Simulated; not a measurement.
## Ag2S (P2_1/c): G0W0 under other settings

A base run on Ag2S (P2_1/c), then changed inputs.

Main program and level: unnamed code; G0W0 on LDA, plane waves, PAW.

This is a report of a sequence of runs, with most program output left out.

In doubt: one-shot GW on d or f shells is unsure, so the values of those runs are not to be relied on.

### 1. Set-up

Symmetry: P2_1/c, No. 14, monoclinic system. The conventional cell has a = 4.231 Å, b = 6.930 Å, c = 8.290 Å, α = 90.00°, β = 110.70°, γ = 90.00°. Nearest to Ag lie 3 S at 2.48 to 3.03 Å. Nearest to Ag lie 4 S at 2.55 to 2.99 Å. Nearest to S lie 7 Ag at 2.48 to 3.03 Å. Farther neighbours and most contacts between anions are not listed.

The cell and positions come from the Crystallography Open Database and are kept as given unless a step says otherwise. The default PAW set here is soft_2. Its files were made with PBE.

### 2. The base run: 4×2×2 mesh, 171 empty bands, screening to 48 eV

G0W0 replaces the xc potential by the self-energy, built once from these orbitals. Only a window of levels is corrected, while the sums run over the empty bands that the input names.

The input, input.yaml:

```yaml
crystal:
  lattice:
    - [4.231, 0.0, 0.0]
    - [0.0, 6.93, 0.0]
    - [-2.9302236439, 0.0, 7.7552644279]
  atoms:
    - { symbol: Ag, position: [0.4562, 0.9831, 0.6925] }
    - { symbol: Ag, position: [0.5438, 0.4831, 0.8075] }
    - { symbol: Ag, position: [0.5438, 0.0169, 0.3075] }
    - { symbol: Ag, position: [0.4562, 0.5169, 0.1925] }
    - { symbol: Ag, position: [0.8535, 0.6787, 0.5638] }
    - { symbol: Ag, position: [0.1465, 0.1787, 0.9362] }
    - { symbol: Ag, position: [0.1465, 0.3213, 0.4362] }
    - { symbol: Ag, position: [0.8535, 0.8213, 0.0638] }
    - { symbol: S, position: [0.2388, 0.762, 0.8694] }
    - { symbol: S, position: [0.7612, 0.262, 0.6306] }
    - { symbol: S, position: [0.7612, 0.238, 0.1306] }
    - { symbol: S, position: [0.2388, 0.738, 0.3694] }
kpoints:
  mp_grid: { grid: [4, 2, 2] }
hamiltonian:
  xc: lda
scf:
  occupations: { method: fixed }
gw:
  n_empty_bands: 171
  ecut_chi: 48
  qp_bands: [v4, c4]
  qp_kpoints: band_edges
  screening: { model: contour_deformation }
```

Launch:

```
> dft run input.yaml --threads 3 --pin off --max-ram 92160MiB --backend cuda --events-out ev --progress --plain --runs-dir out --devices 1 --max-vram 13GiB
```

It took 18 s on 1 × NVIDIA H100 80GB HBM3 (shared by 6 runs) with 3 threads of AMD EPYC 7R13 (Zen 3), shared host; peak memory 1.5 GiB; 32 s of CPU time.

Numbers from this step:

```
bands summed                                 : 259
RPA ε∞ on this mesh (eigenvalues)            : 15.94, 17.00, 24.19
plane waves in the screening matrix          : 173
q-points in the mesh                         : 16
G0W0 gap on the mesh                         : 0.9565 eV
k of the valence top                         : 0, 0, 0
k of the conduction bottom                   : 0, 0, 0
starting gap on the mesh                     : 0.5986 eV
Z at the valence top                         : 0.7369
Z at the conduction bottom                   : 0.7502
least direct G0W0 gap on the computed points : 0.9565 eV
```

The gap on the mesh goes from 0.60 eV to 0.96 eV, a correction of +0.36 eV. Between the two edge states, bare exchange in place of the xc potential would open the gap by 4.71 eV, and correlation takes back 4.36 eV.

### 3. Variant: static remainder

This step: G0W0 on LDA, plane waves, norm-conserving pseudopotentials.

input.yaml: that of step 2 with these lines changed.

```diff
@@ -22,2 +22,3 @@
   xc: lda
+  pseudopotentials: { kind: nc }
 scf:
@@ -25,4 +26,4 @@
 gw:
-  n_empty_bands: 171
-  ecut_chi: 48
+  n_empty_bands: 239
+  ecut_chi: 100
   qp_bands: [v4, c4]
@@ -30 +31,2 @@
   screening: { model: contour_deformation }
+  static_remainder: true
```

Run time: 62 s. Hardware: 1 × NVIDIA H100 80GB HBM3 (shared by 6 runs) with 3 threads; peak memory 3.1 GiB; 1.9 min of CPU time.

Against the base:

```
              setting         base          variant
                files  default PAW  norm-conserving
          empty bands          171              239
screening cutoff (eV)           48              100
     static remainder            -             true
```

```
                                    quantity  variant   base
                    starting gap on the mesh    0.599  0.599
                        G0W0 gap on the mesh    0.974  0.957
least direct G0W0 gap on the computed points    0.974  0.957
                        Z at the valence top    0.731  0.737
                  Z at the conduction bottom    0.744  0.750
```

### 4. Variant: no symmetry

This step: G0W0 on LDA, plane waves, PAW.

input.yaml: that of step 3 with these lines changed.

```diff
@@ -18,2 +18,3 @@
     - { symbol: S, position: [0.2388, 0.738, 0.3694] }
+  symmetry: { detect: false }
 kpoints:
@@ -22,3 +23,2 @@
   xc: lda
-  pseudopotentials: { kind: nc }
 scf:
@@ -27,3 +27,3 @@
   n_empty_bands: 239
-  ecut_chi: 100
+  ecut_chi: 60
   qp_bands: [v4, c4]
@@ -31,2 +31 @@
   screening: { model: contour_deformation }
-  static_remainder: true
```

Elapsed: 35 s, on 1 × NVIDIA H100 80GB HBM3 (shared by 6 runs) with 3 threads; peak memory 1.6 GiB; 49 s of CPU time.

The G0W0 gap on the mesh is 0.954 eV.

Against the base:

```
              setting  base  variant
          empty bands   171      239
screening cutoff (eV)    48       60
   symmetry detection     -    false
```

```
                                    quantity  variant   base
                    starting gap on the mesh    0.599  0.599
                        G0W0 gap on the mesh    0.954  0.957
least direct G0W0 gap on the computed points    0.954  0.957
                        Z at the valence top    0.735  0.737
                  Z at the conduction bottom    0.748  0.750
```

### 5. What came out

| Quantity | Value |
| --- | --- |
| base | 0.96 eV, 18 s |
| static remainder | 0.97 eV, 62 s |
| no symmetry | 0.95 eV, 35 s |

**Reading.** Static remainder: the gap moves by +0.02 eV and the time by a factor of 3.5 (the plane-wave cutoff goes from 420 to 1170.09 eV); such settings are too crude to quote. The variant differs from the base in files, empty bands, screening cutoff and static remainder together, so the change can't be laid to one of them. This option needs pseudo pair densities, which the log warns can misplace gaps. No symmetry: the gap moves by −0.002 eV. The variant differs from the base in empty bands, screening cutoff and symmetry detection together, so the change can't be laid to one of them. Symmetry itself changes the cost, not the physics. All runs here use a coarse mesh and modest cutoffs; they test settings and are not final values. The 4×2×2 mesh is coarse for this cell (its supercell is 14 Å along the shortest edge). The RPA ε∞ on it, from the LDA start, is 15.94, 17.00 and 24.19; such meshes misread the long-range screening, most where the gap is narrow. The many-body steps are scalar-relativistic: spin-orbit coupling is not in them.

[Paths, hosts, dates, memory and timing lines, banners, echoed tables and standing remarks are left out of the program output.]

[Logs are printed without paths, hosts, clocks, repeated set-up lines and the standing remarks that a program may print on its own settings, such as how far it seeks lower states.]

[Runs of the session that timed out or met a known fault of the program may be left out.]

[Cells called generated may have been cut or substituted from an entry of the Crystallography Open Database or the Materials Project.]

[Hosts, paths, dates, database ids (printed as entryN), source tags and the programs' standing remarks are cut or masked in the printed files.]
